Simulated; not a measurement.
# Optical response of a layer of CdBr2 (model structure)

Wanted: the polarisability per area and the absorbance of a CdBr2 (model structure) sheet. The structure is a model built here, which may or may not match a known phase.

Method: DFT, PBE, plane-wave PAW, default files, scalar-relativistic, independent-particle optical response without local fields.

## Step 1: Starting point

The cell holds 3 atoms: 1 Cd and 2 Br. Its edges and angles: a = 4.457 Å, b = 4.457 Å, c = 30.085 Å, α = 90.0°, β = 90.0°, γ = 90.0°. All Cl replaced by Br in a single layer of CdCl2. Vacuum lies along c. The height across the vacuum is the one that the program set for its solve, not the one typed.

## Step 2: Relaxation

The structure was built or cut out here, so it is relaxed before any spectrum is computed.

This step: DFT, PBE, plane-wave PAW, default files, scalar-relativistic, relaxation.

Input file input.yaml:

```yaml
crystal:
  lattice:
    - [4.4566655, 0.0, 0.0]
    - [0.0, 4.4566655, 0.0]
    - [0.0, 0.0, 18.87485745]
  atoms:
    - { symbol: Cd, position: [0.0, 0.0, 0.5] }
    - { symbol: Br, position: [0.5, 0.0, 0.4167539] }
    - { symbol: Br, position: [0.0, 0.5, 0.5832461] }
  periodic: [true, true, false]
kpoints:
  mp_grid: { grid: [6, 6, 1] }
scf:
  occupations: { method: fermi_dirac, width: 0.05 }
hamiltonian:
  xc: pbe
  pseudopotentials: { kind: paw }
output:
  forces: true
  stress: true
relax:
  f_tol: 0.02
  max_steps: 50
  cell: {}
```

Command:

```
dft run input.yaml --threads 4 --pin off --max-ram 8192MiB --backend cpu --events-out ev --progress --plain --runs-dir out
```

Numbers of over 12 decimals in the logs are rounded to 6 here.

Log:

```text
Warning: crystal.periodic: the lattice vector that does not repeat stood 0.000° off the slab's normal, 18.875 Å along it as the deck builds it. The run solves the slab on a vector along the normal, 30.085 Å long, with every atom where it was (on the deck's vector they left 15.73 Å outside them, and the widest stretch free of ions among them is 1.57 Å). A fractional position that the run reports is one of the run's ce [...]
crystal.periodic: the lattice vector that does not repeat stood 0.000° off the slab's normal, 18.875 Å along it as the deck builds it. The run solves the slab on a vector along the normal, 30.085 Å long, with every atom where it was (on the deck's vector they left 15.73 Å outside them, and the widest stretch free of ions among them is 1.57 Å). A fractional position that the run reports is one of the run's cell, which [...]
Engine: dft, x86_64-unknown-linux-gnu
Pseudopotentials: kind: paw
Pseudopotential: Cd, paw, valence charge 20, recommended cutoff 420 eV (normal), Cd.paw
Pseudopotential: Br, paw, valence charge 7, recommended cutoff 420 eV (normal), Br.paw
Functional definition: PBE
  parameter kappa = 0.804
  parameter beta = 0.066725
  exchange = pbe_x(kappa = kappa, mu = beta*pi^2/3)
  correlation = pbe_c(beta = beta)
Crystal: 3 atoms, lattice volume = 597.545 Å³
Basis set: ecut = 420 eV, 11757 PW (Γ), exchange–correlation on 60×60×432 points (8 copies of the dense FFT grid, shifted against one another)
Bands: 21, of which v1, the nominal top of the filled ones, is band 17 counted from 1 (16 counted from 0)
Symmetry: 8 space group operations
Space group: P-4m2 (ITA 115), of the structure as read, at distance tolerance 8.4e-5 Å
k-points: 10 of 36
Non-local potential: Cd, projectors of the file, l = 0: 3, l = 1: 2, l = 2: 2, l = 3: 1
Non-local potential: Br, projectors of the file, l = 0: 2, l = 1: 2, l = 2: 2
PAW form: soft (Blöchl's): semilocal exchange-correlation on the pseudo side does not see the compensation charge
PAW one-centre angular grid: Cd, 590 points (default); XC on 64 Gauss nodes
PAW one-centre angular grid: Br, 110 points (default); XC on 64 Gauss nodes
Initial density: superposition of atomic densities (neutral atoms: chi_scale 0, normalization atom), corrected by the library's trained network
Initial wavefunctions: pseudopotential atomic-orbital guess
Functional: x = pbe(κ = 0.804, μ = 0.219515), c = pbe(β = 0.066725)
SCF iter   1: F=—  HF=-13823.312448 eV  |F-HF|=—  |Δ(HF+E_count)|=         —  Δρ=2.60e-4  dr2=4.43e-4  ethr=1.77e-3  ⟨swp⟩=14.8  Hψ=1661  notcnv=0
preconditioner: auto → Resta (q_TF=auto, 1.692 Å⁻¹)  ε∞=1.5  [insulator: Δε(μ)=2.752 eV  Ē_g=11.189 eV  σ=0.050 eV  W_gap=1.00  n_scr=52 (ndim 8)  ℏωp=7.7 eV  f_vac=0.788  D(μ)=0.00/eV (n_scr^D=0)  ε∞_Penn≈1.5  vacuum switching on, ρ_ref=9.1e-3 e/Å³]
SCF iter   2: F=—  HF=-13823.315703 eV  |F-HF|=—  |Δ(HF+E_count)|=   3.25e-3  Δρ=1.95e-4  dr2=5.07e-4  ethr=1.30e-6  ⟨swp⟩=3.8  Hψ=675  notcnv=0
SCF iter   3: F=—  HF=-13823.315891 eV  |F-HF|=—  |Δ(HF+E_count)|=   1.88e-4  Δρ=8.13e-5  dr2=3.85e-5  ethr=1.30e-6  ⟨swp⟩=2.0  Hψ=292  notcnv=0
SCF iter   4: F=—  HF=-13823.316158 eV  |F-HF|=—  |Δ(HF+E_count)|=   2.68e-4  Δρ=3.11e-5  dr2=5.17e-6  ethr=1.13e-7  ⟨swp⟩=2.7  Hψ=443  notcnv=0
SCF iter   5: F=—  HF=-13823.316205 eV  |F-HF|=—  |Δ(HF+E_count)|=   4.69e-5  Δρ=1.46e-5  dr2=3.60e-6  ethr=1.52e-8  ⟨swp⟩=3.2  Hψ=456  notcnv=0
SCF iter   6: F=—  HF=-13823.316204 eV  |F-HF|=—  |Δ(HF+E_count)|=   9.01e-7  Δρ=4.33e-6  dr2=2.32e-7  ethr=1.06e-8  ⟨swp⟩=2.0  Hψ=258  notcnv=0
SCF iter   7: F=-13823.316204 eV  HF=-13823.316204 eV  |F-HF|=2.67e-9  |Δ(HF+E_count)|=   4.19e-9  Δρ=1.48e-6  dr2=1.40e-8  ethr=2.94e-10  ⟨swp⟩=6.0  Hψ=902  notcnv=0
SCF 1 converged in 7 iterations: F = -13823.316204 eV  dr2 = 1.40e-8
  greatest PAW one-centre occupation: 1.000 electrons in one spin orbital (limit 2), on the Cd atom at site 0 (counted from 0), in its partial waves of l = 0
relax step   1: F+E_penalty+E_count = -13823.31620441 eV  Δ(F+E_penalty+E_count) = +0.000e0 eV  max|allowed force component| = 3.604e-1 eV/Å  Δτ_max = 0.0000 Å  P = -1.360 N/m  Ω = 597.545 Å³  fix = [c, alpha, beta]  reactions: c +0.000 N/m  (7 SCF iters, dr2 threshold 1.00e-7 eV, accepted)
Crystal: 3 atoms, lattice volume = 584.857 Å³
Basis set: ecut = 420 eV, 11509 PW (Γ), exchange–correlation on 60×60×432 points (8 copies of the dense FFT grid, shifted against one another)
Initial density: handed on by an earlier stage of this run
Initial wavefunctions: those handed on with the density
iter 1 solved again at ethr=2.88e-5 eV; its pass at ethr=3.10e-3 eV (dr2=9.79e-3 eV) is discarded
SCF iter   1: F=—  HF=-13823.367231 eV  |F-HF|=—  |Δ(HF+E_count)|=         —  Δρ=1.09e-3  dr2=9.93e-3  ethr=2.88e-5  ⟨swp⟩=2.0  Hψ=1573  notcnv=0
preconditioner: auto → Resta (q_TF=auto, 1.698 Å⁻¹)  ε∞=1.5  [insulator: Δε(μ)=2.981 eV  Ē_g=11.424 eV  σ=0.050 eV  W_gap=1.00  n_scr=52 (ndim 8)  ℏωp=7.8 eV  f_vac=0.792  D(μ)=0.00/eV (n_scr^D=0)  ε∞_Penn≈1.5  vacuum switching on, ρ_ref=9.5e-3 e/Å³]
SCF iter   2: F=—  HF=-13823.364695 eV  |F-HF|=—  |Δ(HF+E_count)|=   2.54e-3  Δρ=5.10e-4  dr2=9.07e-4  ethr=2.88e-5  ⟨swp⟩=2.0  Hψ=277  notcnv=0
SCF iter   3: F=—  HF=-13823.364661 eV  |F-HF|=—  |Δ(HF+E_count)|=   3.42e-5  Δρ=1.82e-4  dr2=1.21e-4  ethr=2.67e-6  ⟨swp⟩=2.2  Hψ=337  notcnv=0
SCF iter   4: F=—  HF=-13823.364650 eV  |F-HF|=—  |Δ(HF+E_count)|=   1.10e-5  Δρ=4.39e-5  dr2=9.13e-6  ethr=3.56e-7  ⟨swp⟩=3.1  Hψ=413  notcnv=0
SCF iter   5: F=—  HF=-13823.364651 eV  |F-HF|=—  |Δ(HF+E_count)|=   1.02e-6  Δρ=1.25e-5  dr2=6.03e-7  ethr=2.69e-8  ⟨swp⟩=3.1  Hψ=422  notcnv=0
SCF iter   6: F=-13823.364651 eV  HF=-13823.364651 eV  |F-HF|=1.17e-8  |Δ(HF+E_count)|=   2.00e-7  Δρ=2.89e-6  dr2=3.45e-8  ethr=8.82e-10  ⟨swp⟩=5.9  Hψ=869  notcnv=0
SCF 2 converged in 6 iterations: F = -13823.364651 eV  dr2 = 3.45e-8
relax step   2: F+E_penalty+E_count = -13823.36465101 eV  Δ(F+E_penalty+E_count) = -4.845e-2 eV  max|allowed force component| = 1.241e-1 eV/Å  Δτ_max = 0.0981 Å  P = -0.339 N/m  Ω = 584.857 Å³  energy of the carried Pulay correction = +3.206e-4 eV  fix = [c, alpha, beta]  reactions: c -0.000 N/m  (6 SCF iters, dr2 threshold 3.00e-7 eV, accepted)
Crystal: 3 atoms, lattice volume = 575.747 Å³
Basis set: ecut = 420 eV, 11301 PW (Γ), exchange–correlation on 60×60×432 points (8 copies of the dense FFT grid, shifted against one another)
iter 1 solved again at ethr=4.57e-6 eV; its pass at ethr=3.10e-3 eV (dr2=1.56e-3 eV) is discarded
SCF iter   1: F=—  HF=-13823.378633 eV  |F-HF|=—  |Δ(HF+E_count)|=         —  Δρ=4.65e-4  dr2=1.74e-3  ethr=4.57e-6  ⟨swp⟩=3.8  Hψ=1521  notcnv=0
preconditioner: auto → Resta (q_TF=auto, 1.703 Å⁻¹)  ε∞=1.5  [insulator: Δε(μ)=3.012 eV  Ē_g=11.379 eV  σ=0.050 eV  W_gap=1.00  n_scr=52 (ndim 8)  ℏωp=7.9 eV  f_vac=0.790  D(μ)=0.00/eV (n_scr^D=0)  ε∞_Penn≈1.5  vacuum switching on, ρ_ref=9.4e-3 e/Å³]
SCF iter   2: F=—  HF=-13823.378259 eV  |F-HF|=—  |Δ(HF+E_count)|=   3.74e-4  Δρ=2.22e-4  dr2=2.15e-4  ethr=4.57e-6  ⟨swp⟩=2.0  Hψ=264  notcnv=0
SCF iter   3: F=—  HF=-13823.378254 eV  |F-HF|=—  |Δ(HF+E_count)|=   4.11e-6  Δρ=7.90e-5  dr2=3.19e-5  ethr=6.32e-7  ⟨swp⟩=2.3  Hψ=327  notcnv=0
SCF iter   4: F=—  HF=-13823.378256 eV  |F-HF|=—  |Δ(HF+E_count)|=   1.10e-6  Δρ=2.04e-5  dr2=1.93e-6  ethr=9.37e-8  ⟨swp⟩=3.0  Hψ=419  notcnv=0
SCF iter   5: F=-13823.378256 eV  HF=-13823.378256 eV  |F-HF|=2.36e-8  |Δ(HF+E_count)|=   9.79e-8  Δρ=6.37e-6  dr2=1.49e-7  ethr=8.82e-10  ⟨swp⟩=6.2  Hψ=926  notcnv=0
SCF 3 converged in 5 iterations: F = -13823.378256 eV  dr2 = 1.49e-7
relax step   3: F+E_penalty+E_count = -13823.37825562 eV  Δ(F+E_penalty+E_count) = -1.360e-2 eV  max|allowed force component| = 5.016e-2 eV/Å  Δτ_max = 0.0363 Å  P = -0.403 N/m  Ω = 575.747 Å³  energy of the carried Pulay correction = +5.581e-4 eV  fix = [c, alpha, beta]  reactions: c -0.000 N/m  (5 SCF iters, dr2 threshold 3.00e-7 eV, accepted)
[...]
relax step   4: F+E_penalty+E_count = -13823.40243369 eV  Δ(F+E_penalty+E_count) = -2.418e-2 eV  max|allowed force component| = 7.746e-2 eV/Å  Δτ_max = 0.1137 Å  P = -0.142 N/m  Ω = 532.578 Å³  energy of the carried Pulay correction = +1.774e-3 eV  fix = [c, alpha, beta]  reactions: c -0.000 N/m  (6 SCF iters, dr2 threshold 2.35e-7 eV, accepted)
[...]
relax step   5: F+E_penalty+E_count = -13823.40366316 eV  Δ(F+E_penalty+E_count) = -1.229e-3 eV  max|allowed force component| = 3.540e-3 eV/Å  Δτ_max = 0.0149 Å  P = -0.002 N/m  Ω = 532.487 Å³  energy of the carried Pulay correction = +1.777e-3 eV  fix = [c, alpha, beta]  reactions: c -0.000 N/m  (5 SCF iters, dr2 threshold 3.00e-7 eV, accepted)
Initial wavefunctions: pseudopotential atomic-orbital guess (no wavefunctions were taken with the density)
iter 1 solved again at ethr=1.06e-5 eV; its pass at ethr=3.10e-3 eV (dr2=3.60e-3 eV) is discarded
SCF iter   1: F=—  HF=-13823.401798 eV  |F-HF|=—  |Δ(HF+E_count)|=         —  Δρ=7.86e-5  dr2=5.21e-6  ethr=1.06e-5  ⟨swp⟩=3.1  Hψ=2229  notcnv=0
eigensolver tolerance schedule: the retry pair's looser diagonalisation over-reported the residual by 689.37 of it (diagonalisation noise at an unbounded share of the residual, at the tolerance the schedule requests for it); recorded, not acted on — ethr = c·dr2/N_el stays at c = 1.0e-1
preconditioner: auto → Resta (q_TF=auto, 1.725 Å⁻¹)  ε∞=1.5  [insulator: Δε(μ)=3.061 eV  Ē_g=11.433 eV  σ=0.050 eV  W_gap=1.00  n_scr=52 (ndim 8)  ℏωp=8.2 eV  f_vac=0.781  D(μ)=0.00/eV (n_scr^D=0)  ε∞_Penn≈1.5  vacuum switching on, ρ_ref=9.5e-3 e/Å³]
SCF iter   2: F=—  HF=-13823.401787 eV  |F-HF|=—  |Δ(HF+E_count)|=   1.07e-5  Δρ=3.56e-5  dr2=1.41e-6  ethr=1.53e-8  ⟨swp⟩=4.0  Hψ=555  notcnv=0
SCF iter   3: F=—  HF=-13823.401827 eV  |F-HF|=—  |Δ(HF+E_count)|=   3.98e-5  Δρ=1.18e-5  dr2=2.44e-7  ethr=4.15e-9  ⟨swp⟩=2.1  Hψ=315  notcnv=0
SCF iter   4: F=—  HF=-13823.401827 eV  |F-HF|=—  |Δ(HF+E_count)|=   9.03e-8  Δρ=1.71e-6  dr2=9.49e-9  ethr=7.16e-10  ⟨swp⟩=2.6  Hψ=381  notcnv=0
SCF iter   5: F=—  HF=-13823.401827 eV  |F-HF|=—  |Δ(HF+E_count)|=   2.47e-9  Δρ=5.77e-7  dr2=5.21e-10  ethr=2.79e-11  ⟨swp⟩=3.3  Hψ=394  notcnv=0
SCF iter   6: F=—  HF=-13823.401827 eV  |F-HF|=—  |Δ(HF+E_count)|=  8.66e-10  Δρ=1.16e-7  dr2=7.40e-11  ethr=1.53e-12  ⟨swp⟩=2.4  Hψ=394  notcnv=0
SCF iter   7: F=-13823.401827 eV  HF=-13823.401827 eV  |F-HF|=2.18e-11  |Δ(HF+E_count)|=    0.00e0  Δρ=2.61e-8  dr2=3.42e-12  ethr=1.00e-12  ⟨swp⟩=8.2  Hψ=1200  notcnv=0
SCF 6 converged in 7 iterations: F = -13823.401827 eV  dr2 = 3.42e-12
relax step   6: F+E_penalty+E_count = -13823.40182734 eV  Δ(F+E_penalty+E_count) = +1.836e-3 eV  max|allowed force component| = 3.390e-3 eV/Å  Δτ_max = 0.0000 Å  P = -0.004 N/m  Ω = 532.487 Å³  fix = [c, alpha, beta]  reactions: c -0.000 N/m  stress off target by 3.81e-3 N/m on what of the cell is left free  SCF on the basis re-selected at this cell (its energy is not comparable with the rows above)  (7 SCF iters)
basis re-selected at this cell: Δ(F+E_penalty+E_count) = +1.836e-3 eV, ΔP = -0.002 N/m vs the last step (what re-selecting the basis moved, of the pressure what is left beyond the Pulay correction that the steps carried, after the strain that the cell walked since its last selection, with what the two solves' SCF thresholds leave and, on support functions, any second-order correction that the steps lacked; it is no m [...]
SCF converged after 7 iterations
Free energy (F): -13823.401827 eV
Harris-Foulkes:  -13823.401827 eV  (|F-HF|=2.18e-11)
Internal energy: -13823.401827 eV  (E = F + TS)
E sigma→0 (E₀):  -13823.401827 eV
Fermi energy:    -5.634843 eV
--- Per-component energies (eV) ---
  E_band       = -951.294468
  E_kinetic    = 769.355146
  E_local      = -41490.637286  (includes V_loc(G=0)·N_el)
  E_nonlocal   = 174.888257
  E_hartree    = 20293.170979
  E_xc         = -703.707488
  E_vxc        = -426.017834  (∫ρ·V_xc dr)
  E_paw        = -8577.802011  (= ΣΔE_a)
  E_vpaw       = -565.224845  (= ΣTr[D̂ρ^β])
  E_aug_tail   = 0.000013  (compensation charges beyond the density's cutoff)
  E_ewald      = 15711.330562
  E_smearing   = -0.000000  (= −TS)
  E_closure    = -0.000000  (closes the sum)
  Σ components = -13823.401827   (vs F -13823.401827, Δ=0.00e0)
--- Forces (eV/Å), atoms counted from 1 ---
  atom   1  Cd    -0.00000000     0.00000000     0.00000000
  atom   2  Br     0.00000000    -0.00000000     0.00338959
  atom   3  Br     0.00000000    -0.00000000    -0.00338959
  max |Σ_I F_I| component: 1.55e-16 eV/Å
--- 2D stress c σ (N/m, compression-positive) ---
       -0.003807      -0.000000      -0.000000
       -0.000000      -0.003807      -0.000000
       -0.000000      -0.000000      -0.000000
  P = ½ c Tr σ = -0.0038 N/m
--- Relaxed structure (5 steps of the walk, 5 accepted, 1 SCFs on fresh bases) ---
  F+E_penalty+E_count = -13823.40182734 eV   max|allowed force component| = 3.390e-3 eV/Å   (the final SCF, on the basis selected at the relaxed cell)
  cell:  # Å, volume = 532.4872 Å³
    - [4.207066, 0, 0]
    - [0, 4.207066, 0.0]
    - [0, 0.0, 30.085033]
  atoms:
    - { symbol: Cd, position: [0, 0, 0.313692] }
    - { symbol: Br, position: [0.5, 0, 0.260238] }
    - { symbol: Br, position: [0, 0.5, 0.367146] }
```

Run time: 18 s. Hardware: 4 threads of Intel Xeon Platinum 8259CL at 2.50GHz (Skylake/Cascade Lake), shared host; peak memory 0.81 GiB; 63 s of CPU time.

With the open boundary the program solves in a cell lengthened to 30.1 Å along the normal; volumes below are of that cell.

Step by step:

```tsv
step	energy less that of the first step (eV)	largest force component (eV/Å)	volume (Å³)
1	0.0000	0.3604	597.54
2	-0.0484	0.1241	584.86
3	-0.0621	0.0502	575.75
4	-0.0862	0.0775	532.58
5	-0.0875	0.0035	532.49
6*	-0.0856	0.0034	532.49
```

Relaxation steps marked * repeat the geometry before them on a plane-wave basis chosen anew for their cell, so energy and pressure can jump there.

The run keeps the 8 symmetry operations that it works with, so distortions that break them were not tested.

```tsv
cell as run	before	after	change
a (Å)	4.457	4.207	-5.6 %
b (Å)	4.457	4.207	-5.6 %
```

The atoms that moved most (Å, along periodic axes as changes of fractional coordinates times the final cell, across vacuum about the mean position):

```tsv
atom	dx	dy	dz	length
Br3	0.000	0.000	0.037	0.037
Br2	0.000	0.000	-0.037	0.037
```

Final coordinates:

```xyz
3
Lattice="4.2071 0.0000 0.0000 0.0000 4.2071 0.0000 0.0000 0.0000 30.0850" Properties=species:S:1:pos:R:3
Cd    0.0000    0.0000    9.4374
Br    2.1035    0.0000    7.8293
Br    0.0000    2.1035   11.0456
```

The relaxation ends with a largest force component of 0.0034 eV/Å.

## Step 3: Ground state and bands

The self-consistent density comes first; it also tells whether there is a gap, which decides the occupations and the need for a Drude term.

This step: DFT, PBE, plane-wave PAW, default files, scalar-relativistic, ground state.

The cell differs from the one that the last finished run ended in (c 30.085 → 18.220 Å).

Input file input.yaml:

```yaml
crystal:
  lattice:
    - [4.2070660855, 0.0, 0.0]
    - [0.0, 4.2070660855, 0.0]
    - [0.0, 0.0, 18.22]
  atoms:
    - { symbol: Cd, position: [0.0, 0.0, 0.5] }
    - { symbol: Br, position: [0.5, 0.0, 0.4117358653] }
    - { symbol: Br, position: [0.0, 0.5, 0.5882641347] }
kpoints:
  mp_grid: { grid: [6, 6, 1] }
  band_path:
    path: [[0.5, 0.5, 0.0], [0.0, 0.0, 0.0], [0.0, 0.5, 0.0], [0.5, 0.5, 0.0]]
    npoints: 20
scf:
  occupations: { method: fermi_dirac, width: 0.05 }
  n_extra_bands: 7
hamiltonian:
  xc: pbe
  pseudopotentials: { kind: paw }
output:
  forces: true
  stress: true
  populations: true
  write_bands: true
```

Log:

```text
[...]
Crystal: 3 atoms, lattice volume = 322.483 Å³
Basis set: ecut = 420 eV, 6249 PW (Γ), exchange–correlation on 60×60×250 points (8 copies of the dense FFT grid, shifted against one another)
Bands: 24, of which v1, the nominal top of the filled ones, is band 17 counted from 1 (16 counted from 0)
Symmetry: 8 space group operations
[...]
k-points: 10 of 36
[...]
SCF iter   1: F=—  HF=-13823.399886 eV  |F-HF|=—  |Δ(HF+E_count)|=         —  Δρ=3.58e-4  dr2=1.28e-3  ethr=1.77e-3  ⟨swp⟩=11.0  Hψ=1532  notcnv=0  defer=3
[...]
SCF iter   6: F=-13823.401831 eV  HF=-13823.401831 eV  |F-HF|=1.67e-8  |Δ(HF+E_count)|=   3.52e-7  Δρ=3.41e-6  dr2=6.98e-8  ethr=2.94e-10  ⟨swp⟩=13.5  Hψ=1458  notcnv=0
SCF 1 converged in 6 iterations: F = -13823.401831 eV  dr2 = 6.98e-8
[...]
NSCF: frozen V_eff on 61 k-points
SCF converged after 6 iterations
Free energy (F): -13823.401831 eV
[...]
Internal energy: -13823.401831 eV  (E = F + TS)
E sigma→0 (E₀):  -13823.401831 eV
Fermi energy:    -2.580315 eV
[...]
--- Forces (eV/Å), atoms counted from 1 ---
  atom   1  Cd     0.00000000     0.00000000     0.00000000
  atom   2  Br    -0.00000000     0.00000000     0.00335037
  atom   3  Br     0.00000000     0.00000000    -0.00335037
  max |Σ_I F_I| component: 4.96e-23 eV/Å
--- Stress (GPa, compression-positive) ---
       -0.002006       0.000000       0.000000
        0.000000      -0.002006       0.000000
        0.000000       0.000000      -0.005448
  P = ⅓ Tr σ = -0.0032 GPa (-0.032 kbar)
--- Band table (eV; the first three rows and the last of 10) ---
  k-point 0: bands = [... 13 lower, -5.0944, -4.6555, -4.1834, -4.1834, -1.1107, 1.0343, 2.6956, 2.8278, ... 3 higher]
  k-point 1: bands = [... 13 lower, -5.0297, -4.7034, -4.4173, -4.1776, -0.7467, 1.5806, 2.6980, 2.9667, ... 3 higher]
  k-point 2: bands = [... 13 lower, -4.9489, -4.8923, -4.6468, -4.1712, -0.3332, 2.3143, 2.8547, 3.5064, ... 3 higher]
  k-point 9: bands = [... 13 lower, -5.2864, -5.2864, -5.1253, -4.8883, 0.7107, 1.8687, 1.8687, 4.4688, ... 3 higher]
--- Löwdin populations: 3 sites ---
  site symbol       q [e]
     0     Cd     18.7341
     1     Br      7.5330
     2     Br      7.5330
  spilling = 0.005880 (of n_electrons = 34.000000)
```

Run time: 5.5 s. Hardware: 4 threads; peak memory 0.72 GiB.

Numbers from this step:

- free energy: -13823.4018 eV
- Fermi energy: -2.580 eV
- gap by band count: 3.060 eV
- electrons: 34
- symmetry operations: 8
- gap on the k-mesh: 3.060 eV
- gap on the path: 3.060 eV
- least direct gap on the path: 3.073 eV

There is a gap, 3.06 eV on the path, so no carriers' term is needed.

Electronic bands along the path, in eV, zero at the Fermi level; v1 is the highest filled band, c1 the lowest empty one:

```tsv
point	v4	v3	v2	v1	c1	c2	c3	c4
M	-2.71	-2.71	-2.54	-2.31	3.29	4.45	4.45	7.05
halfway	-2.85	-2.38	-2.08	-1.92	2.80	5.14	5.36	5.72
Γ	-2.51	-2.08	-1.60	-1.60	1.47	3.62	5.28	5.41
halfway	-2.38	-2.24	-1.97	-1.59	2.08	4.65	5.20	5.78
X	-2.42	-2.24	-2.20	-1.59	2.34	5.03	5.99	6.68
halfway	-3.08	-2.48	-2.27	-2.02	3.06	4.92	5.06	6.66
M	-2.71	-2.71	-2.54	-2.31	3.29	4.45	4.45	7.05
```

(Continued in part 2 of 2.)

[Logs are printed without paths, hosts, clocks, repeated set-up lines and the standing remarks that a program may print on its own settings, such as how far it seeks lower states.]

[Hosts, paths, dates, database ids (printed as entryN), source tags and the programs' standing remarks are cut or masked in the printed files.]
